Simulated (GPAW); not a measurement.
## How the form of the self-energy moves the gap of BaF2 (Frankdicksonite)

How much does the gap of BaF2 (Frankdicksonite) depend on the approximation to the self-energy?

Program: GPAW 26.7.0. Level of theory: PBE and many-body steps on it, plane waves. Results are calculated unless marked as measured.

## Step 1: Set-up

It takes space group Fm-3m (No. 225, cubic). The conventional cell has a = 6.200 Å, b = 6.200 Å, c = 6.200 Å, α = 90.00°, β = 90.00°, γ = 90.00°. Nearest to Ba lie 8 F at 2.68 Å. Nearest to F lie 4 Ba at 2.68 Å. Farther neighbours and most contacts between anions are not listed.

As a file:

```cif
data_structure
_symmetry_space_group_name_H-M 'Fm-3m'
_symmetry_Int_Tables_number 225
_cell_length_a 6.2001
_cell_length_b 6.2001
_cell_length_c 6.2001
_cell_angle_alpha 90.000
_cell_angle_beta 90.000
_cell_angle_gamma 90.000
_cell_volume 238.34
loop_
_atom_site_label
_atom_site_type_symbol
_atom_site_symmetry_multiplicity
_atom_site_Wyckoff_symbol
_atom_site_fract_x
_atom_site_fract_y
_atom_site_fract_z
_atom_site_occupancy
Ba1 Ba 4 a 0.00000 0.00000 0.00000 1
F1 F 8 c 0.25000 0.75000 0.75000 1
```

The cell and positions come from the Crystallography Open Database and are kept as given unless a step says otherwise. Spin-orbit coupling is left out unless a step names it.

## Step 2: Empty states on the mesh, 4×4×4 mesh, 145 bands

This step: GPAW 26.7.0; DFT, PBE, plane waves, PAW.

The sums over transitions need many empty states on a uniform mesh; this step solves for them.

File run.py:

```python
import json
import numpy as np
from gpaw.mpi import world
from gpaw import GPAW

calc = GPAW('gs.gpw').fixed_density(kpts={'size': (4, 4, 4), 'gamma': True},
    parallel={'domain': 1, 'band': 1},
    txt='nscf.txt')
calc.diagonalize_full_hamiltonian(nbands=145)
calc.write('full.gpw', mode='all')
res = {}
kpts = calc.get_ibz_k_points()
res['kpts'] = kpts
res['eigenvalues'] = [calc.get_eigenvalues(kpt=k) for k in range(len(kpts))]
res['n_electrons'] = calc.get_number_of_electrons()

if world.rank == 0:
    with open('result.json', 'w') as f:
        json.dump(res, f, default=lambda x: x.tolist())
```

Started as:

```sh
$ mpirun -n 4 gpaw python run.py
```

Numbers of over 12 decimals in the logs are rounded to 6 here.

Output:

```text
Diagonalizing LCAO Hamiltonian
Converting LCAO to pw mode
convergence criteria:
- Maximum integral of absolute [eigenst]ate change: 4e-08 eV^2 / valence electron
maximum number of iterations: 100

SCF iterations
|iter     |     time |      energy | eigst |  dens |
|iter:   1|  |             | +2.12 |       |
|iter:   2|  |             | +0.83 |       |
|iter:   3|  |             | +0.07 |       |
[...]
|iter:   9|  |             | -6.14 |       |
|iter:  10|  |             | -7.05 |       |
|iter:  11|  |             | -7.98c|       |
SCF steps: 11
  __  _  _
 | _ |_)|_||  |
 |__||  | ||/\| - 26.7.0

Input parameters:
  mode=PW(ecut=600.0),
  convergence={'density': 1e-06, 'bands': -3},
  gpts=array([25, 25, 25]),
  kpts=MonkhorstPack(size=(4, 4, 4), gamma=True),
  maxiter=100,
  nbands=19,
  occupations=Occupations(name='fermi-dirac', width=0.001, fixmagmom=False),
  parallel={'domain': 1, 'band': 1},
  xc=XC(name='PBE')
Matrix size: 1996x1996
# Writing to full.gpw (mode='all')
  [... matrices ...]

timing:  # [seconds]
  Total: 12.881  # ━━━━━━━━━━━━━━━━━━━━━━━━━━━━━━━━━━━━━━━━━━━━━━━━━━━━━━━━━━
```

Wall time 16 s (4 MPI ranks of Arm Neoverse V2, shared host); peak memory 1.9 GiB; 65 s of CPU time.

This step gave:

| Quantity | Value |
| --- | --- |
| gap | 6.783 eV |
| k of the valence top | 0.5, 0.25, 0.25 |
| k of the conduction bottom | 0, 0, 0 |
| least direct gap | 6.865 eV |
| k points computed | 8 |
| lowest point of the top converged band, above the valence top | 93.7073 eV |

On this mesh the gap is 6.783 eV.

## Step 3: G0W0, Godby-Needs plasmon pole

Now the one-shot GW correction: screening in the RPA, then the self-energy of the levels asked for.

This step: G0W0 with a vertex from the rALDA kernel on PBE, plane waves, PAW.

File run.py:

```python
import json
import numpy as np
from gpaw.mpi import world
from gpaw.response.g0w0 import G0W0

gw = G0W0('full.gpw',
    filename='gw',
    kpts=[0, 4],
    bands=(10, 14),
    ecut=100,
    nbands=135,
    integrate_gamma='WS',
    ppa=True,
    xc='rALDA',
    fxc_mode=None,
    fxc_modes=['GWP', 'GWS', 'GWG'],
    do_GW_too=True)
gw.calculate()
res = {mode: {k: v for k, v in r.items() if k != 'sigma_eskwn'}
       for mode, r in gw.all_results.items()}

if world.rank == 0:
    with open('result.json', 'w') as f:
        json.dump(res, f, default=lambda x: x.tolist())
```

Started as:

```sh
$ mpirun -n 4 gpaw python run.py
```

Output:

```text
Using integrator: PointIntegrator
FrequencyGridDescriptor(from 0.000+0.000j to 0.000+27.211j eV, 2 points)
Nonperiodic BCs:  [False False False]
Using integrator: PointIntegrator
FrequencyGridDescriptor(from 0.000+0.000j to 0.000+27.211j eV, 2 points)
Nonperiodic BCs:  [False False False]
  ___  _ _ _
 |   || | | |
 | | || | | |
 |__ ||_____|
 |___|

BZ k-points: Symmetries present (total): 48

  [... matrices ...]
64 k-points: 4 x 4 x 4 Monkhorst-Pack grid + [1/8,1/8,1/8]
8 k-points in the irreducible part of the Brillouin zone
       k-points in crystal coordinates                weights
   0:     0.00000000    0.00000000    0.00000000          1/64
   1:     0.25000000    0.25000000    0.00000000          6/64
   2:     0.25000000    0.25000000    0.25000000          8/64
   3:     0.50000000    0.25000000   -0.25000000          6/64
   4:     0.50000000    0.25000000    0.25000000         12/64
   5:     0.50000000    0.50000000    0.00000000          3/64
   6:     0.50000000    0.50000000    0.25000000         24/64
   7:     0.50000000    0.50000000    0.50000000          4/64

Distributing spins, k-points and bands (1 x 2 x 4) over 4 processes
Number of blocks: 1

Quasi particle states:
k-points (IBZ indices): [0, 4]
Band range: (10, 14)
  [... matrices ...]
Computational parameters:
Plane wave cut-off: 100 eV
Number of bands: 135
Coulomb cutoff: None
Broadening: 0.1 eV

fxc modes: GW, GWG, GWP, GWS
Kernel: rALDA
Using Godby-Needs plasmon-pole approximation:
  Fitting energy: i*E0, E0 = 1.000 Hartree
Summing all q:

Calculating screened Coulomb potential
No Coulomb truncation
FrequencyGridDescriptor(from 0.000+0.000j to 0.000+27.211j eV, 2 points)
Removing empty qpoint cache files...

Calculating chi0 body with:
    Ground state adapter containing:
    Number of spins: 1
    Number of kpoints: 64
    Number of irreducible kpoints: 8
    Number of completely occupied states: 12
    Number of partially occupied states: 12
    Occupied states memory: 2.861023 M / cpu

    Linear response parametrization:
    q_c: [0.0, 0.0, 0.0]
    Number of frequency points: 2
    Planewave cutoff: 100.0
    Number of bands: 135
    Number of planewaves: 137
    Broadening (eta): 1e-06
    comm.size: 4
    kncomm.size: 4
    blockcomm.size: 1

    Memory estimate of potentially large arrays:
        chi0_wGG: 0.572784 M / cpu
Integrating chi0 body.

Symmetries of q_c:
    Direct symmetries (Uq -> q): 48
    Indirect symmetries (TUq -> q): 0
In total 48 allowed symmetries.

  [... matrices ...]
8 groups of equivalent kpoints. 87.5% reduction.

Integral kind: response function
Integrating chi0 head and wings.

Symmetries of q_c:
    Direct symmetries (Uq -> q): 48
    Indirect symmetries (TUq -> q): 0
In total 48 allowed symmetries.

  [... matrices ...]
8 groups of equivalent kpoints. 87.5% reduction.

Integral kind: response function wings
Calculating rALDA kernel at 100.0 eV cutoff
q point 0 complete
q point 1 complete
q point 2 complete
q point 3 complete
q point 4 complete
q point 5 complete
q point 6 complete
q point 7 complete

Calculating chi0 body with:
    Ground state adapter containing:
    Number of spins: 1
    Number of kpoints: 64
[... the further q-points ...]

Results:
f:      Occupation numbers
eps:     KS-eigenvalues [eV]
vxc:     KS vxc [eV]
exx:     Exact exchange [eV]
sigma:   Self-energies [eV]
dsigma:  Self-energy derivatives
Z:       Renormalization factors
qp:      QP-energies [eV]

k-point 0 (0): (0.000, 0.000, 0.000)                GWP
band       f     eps     vxc     exx   sigma  dsigma       Z      qp
                                                                  GWP
  10   1.000   1.765 -23.265 -30.716   5.396  -0.274   0.785   0.151
  11   1.000   1.765 -23.265 -30.716   5.396  -0.274   0.785   0.151
  12   0.000   8.630  -8.654  -4.777  -3.194  -0.130   0.885   9.235
  13   0.000  11.054 -11.564  -6.287  -3.545  -0.146   0.873  12.565
                                                                  GWS
  10   1.000   1.765 -23.265 -30.716   5.077  -0.242   0.805  -0.147
  11   1.000   1.765 -23.265 -30.716   5.077  -0.242   0.805  -0.147
[...]
GWG
[...]
GW
[...]
k-point 1 (4): (0.500, 0.250, 0.250)                GWP
band       f     eps     vxc     exx   sigma  dsigma       Z      qp
                                                                  GWP
[...]
GWS
[...]
GWG
[...]
GW
[...]
11   1.000   1.847 -23.589 -30.969   5.089  -0.255   0.797   0.022
  12   0.000  10.046  -9.883  -5.646  -2.977  -0.132   0.883  11.159
  13   0.000  11.043 -12.045  -6.929  -3.228  -0.142   0.876  12.696
```

The job ended after 2.1 min (4 MPI ranks; peak memory 3.2 GiB; 8.3 min of CPU time).

Numbers from this step:

```
gap with the vertex in the polarisability    : 8.965 eV
gap with the vertex in the self-energy       : 9.912 eV
gap with the vertex in both                  : 9.577 eV
G0W0 gap on the points computed              : 9.351 eV
least direct G0W0 gap on the computed points : 9.470 eV
Z at the valence top                         : 0.7969
Z at the conduction bottom                   : 0.8920
starting gap on the mesh                     : 6.783 eV
k of the valence top                         : 0.5, 0.25, 0.25
k of the conduction bottom                   : 0, 0, 0
```

The gap on the mesh goes from 6.78 eV to 9.35 eV, a correction of +2.57 eV.

## Step 4: G0W0 with rALDA vertex

Changes to run.py since step 3:

```diff
@@ -9,4 +9,4 @@
     bands=(10, 14),
-    ecut=100,
-    nbands=135,
+    ecut=60,
+    nbands=62,
     integrate_gamma='WS',
@@ -14,5 +14,3 @@
     xc='rALDA',
-    fxc_mode=None,
-    fxc_modes=['GWP', 'GWS', 'GWG'],
-    do_GW_too=True)
+    fxc_mode='GWG')
 gw.calculate()
```

Started as:

```sh
$ mpirun -n 4 gpaw python run.py
```

Output:

```text
Using integrator: PointIntegrator
FrequencyGridDescriptor(from 0.000+0.000j to 0.000+27.211j eV, 2 points)
Nonperiodic BCs:  [False False False]
Using integrator: PointIntegrator
FrequencyGridDescriptor(from 0.000+0.000j to 0.000+27.211j eV, 2 points)
Nonperiodic BCs:  [False False False]
  ___  _ _ _
 |   || | | |
 | | || | | |
 |__ ||_____|
 |___|

BZ k-points: Symmetries present (total): 48

  [... matrices ...]
64 k-points: 4 x 4 x 4 Monkhorst-Pack grid + [1/8,1/8,1/8]
8 k-points in the irreducible part of the Brillouin zone
       k-points in crystal coordinates                weights
   0:     0.00000000    0.00000000    0.00000000          1/64
   1:     0.25000000    0.25000000    0.00000000          6/64
   2:     0.25000000    0.25000000    0.25000000          8/64
[...]
6:     0.50000000    0.50000000    0.25000000         24/64
   7:     0.50000000    0.50000000    0.50000000          4/64

Distributing spins, k-points and bands (1 x 2 x 4) over 4 processes
Number of blocks: 1

Quasi particle states:
k-points (IBZ indices): [0, 4]
Band range: (10, 14)
  [... matrices ...]
Computational parameters:
Plane wave cut-off: 60 eV
Number of bands: 62
Coulomb cutoff: None
Broadening: 0.1 eV

fxc modes: GWG
Kernel: rALDA
Using Godby-Needs plasmon-pole approximation:
  Fitting energy: i*E0, E0 = 1.000 Hartree
Summing all q:

Calculating screened Coulomb potential
No Coulomb truncation
FrequencyGridDescriptor(from 0.000+0.000j to 0.000+27.211j eV, 2 points)
Removing empty qpoint cache files...

Calculating chi0 body with:
    Ground state adapter containing:
    Number of spins: 1
    Number of kpoints: 64
    Number of irreducible kpoints: 8
    Number of completely occupied states: 12
    Number of partially occupied states: 12
[...]
q_c: [0.0, 0.0, 0.0]
    Number of frequency points: 2
    Planewave cutoff: 60.0
    Number of bands: 62
    Number of planewaves: 59
    Broadening (eta): 1e-06
    comm.size: 4
    kncomm.size: 4
    blockcomm.size: 1

    Memory estimate of potentially large arrays:
        chi0_wGG: 0.106232 M / cpu
Integrating chi0 body.

Symmetries of q_c:
    Direct symmetries (Uq -> q): 48
    Indirect symmetries (TUq -> q): 0
In total 48 allowed symmetries.

  [... matrices ...]
8 groups of equivalent kpoints. 87.5% reduction.

Integral kind: response function
Integrating chi0 head and wings.

Symmetries of q_c:
    Direct symmetries (Uq -> q): 48
    Indirect symmetries (TUq -> q): 0
In total 48 allowed symmetries.

  [... matrices ...]
8 groups of equivalent kpoints. 87.5% reduction.

Integral kind: response function wings
Calculating rALDA kernel at 60.0 eV cutoff
q point 0 complete
q point 1 complete
q point 2 complete
[...]
q point 6 complete
q point 7 complete

Calculating chi0 body with:
    Ground state adapter containing:
    Number of spins: 1
    Number of kpoints: 64
[... the further q-points ...]

Results:
f:      Occupation numbers
eps:     KS-eigenvalues [eV]
vxc:     KS vxc [eV]
exx:     Exact exchange [eV]
sigma:   Self-energies [eV]
dsigma:  Self-energy derivatives
Z:       Renormalization factors
qp:      QP-energies [eV]

k-point 0 (0): (0.000, 0.000, 0.000)                GWG
band       f     eps     vxc     exx   sigma  dsigma       Z      qp
                                                                  GWG
  10   1.000   1.765 -23.265 -30.716   5.152  -0.245   0.803  -0.082
  11   1.000   1.765 -23.265 -30.716   5.152  -0.245   0.803  -0.082
  12   0.000   8.630  -8.654  -4.777  -2.530  -0.106   0.904   9.847
[...]
k-point 1 (4): (0.500, 0.250, 0.250)                GWG
band       f     eps     vxc     exx   sigma  dsigma       Z      qp
                                                                  GWG
[...]
12   0.000  10.046  -9.883  -5.646  -2.457  -0.117   0.895  11.639
  13   0.000  11.043 -12.045  -6.929  -2.683  -0.127   0.887  13.202
```

Run time: 30 s. Hardware: 4 MPI ranks; peak memory 2.1 GiB.

This step gave:

- quasiparticle gap on the points computed: 9.816 eV
- least direct quasiparticle gap on the computed points: 9.929 eV
- Z at the valence top: 0.8040
- Z at the conduction bottom: 0.9042
- starting gap on the mesh: 6.783 eV
- k of the valence top: 0.5, 0.25, 0.25
- k of the conduction bottom: 0, 0, 0

Against G0W0 in GPAW (4×4×4 mesh, 135 bands, screening to 100 eV, Godby-Needs plasmon pole), the gap moves by +0.465 eV.

## Step 5: Side by side

Times are wall times on 4 MPI ranks of Arm Neoverse V2, shared host, good to a factor of about two.

| run | mesh | bands | screening cutoff (eV) | DFT gap (eV) | gap on the mesh (eV) | direct (eV) | time |
| --- | --- | --- | --- | --- | --- | --- | --- |
| G0W0, Godby-Needs plasmon pole | 4×4×4 | 135 | 100 | 6.783 | 9.351 | 9.470 | 2.1 min |
| G0W0 with rALDA vertex | 4×4×4 | 62 | 60 | 6.783 | 9.816 | 9.929 | 30 s |

## Step 6: Outcome

```
G0W0, Godby-Needs plasmon pole : 9.351 eV
G0W0 with rALDA vertex         : 9.816 eV
known limits                   : not at the basis limit; no spin-orbit coupling
```

In words: G0W0 with rALDA vertex: +0.465 eV against G0W0, Godby-Needs plasmon pole, at other bands or cutoff, so not like for like. With the rALDA kernel as a vertex the gap is 8.96 eV (in the polarisability), 9.91 eV (in the self-energy) and 9.58 eV (in both), against 9.35 eV without. Bands and cutoff are finite, so the gap is not at the basis limit. The miss can reach some tenths of an eV and take either sign; the mesh is an error of its own. These stock PAW sets were not made for GW. In the G0W0 runs levels were corrected at 2 k points alone, so a gap called «on the mesh» is the least over those, and an edge elsewhere would be missed. The many-body steps are scalar-relativistic: spin-orbit coupling is not in them.

[Paths, hosts, dates, memory and timing lines, banners, echoed tables and standing remarks are left out of the program output.]

[Logs are printed without paths, hosts, clocks, repeated set-up lines and the standing remarks that a program may print on its own settings, such as how far it seeks lower states.]

[Runs of the session that timed out or met a known fault of the program may be left out.]

[Hosts, paths, dates, database ids (printed as entryN), source tags and the programs' standing remarks are cut or masked in the printed files.]
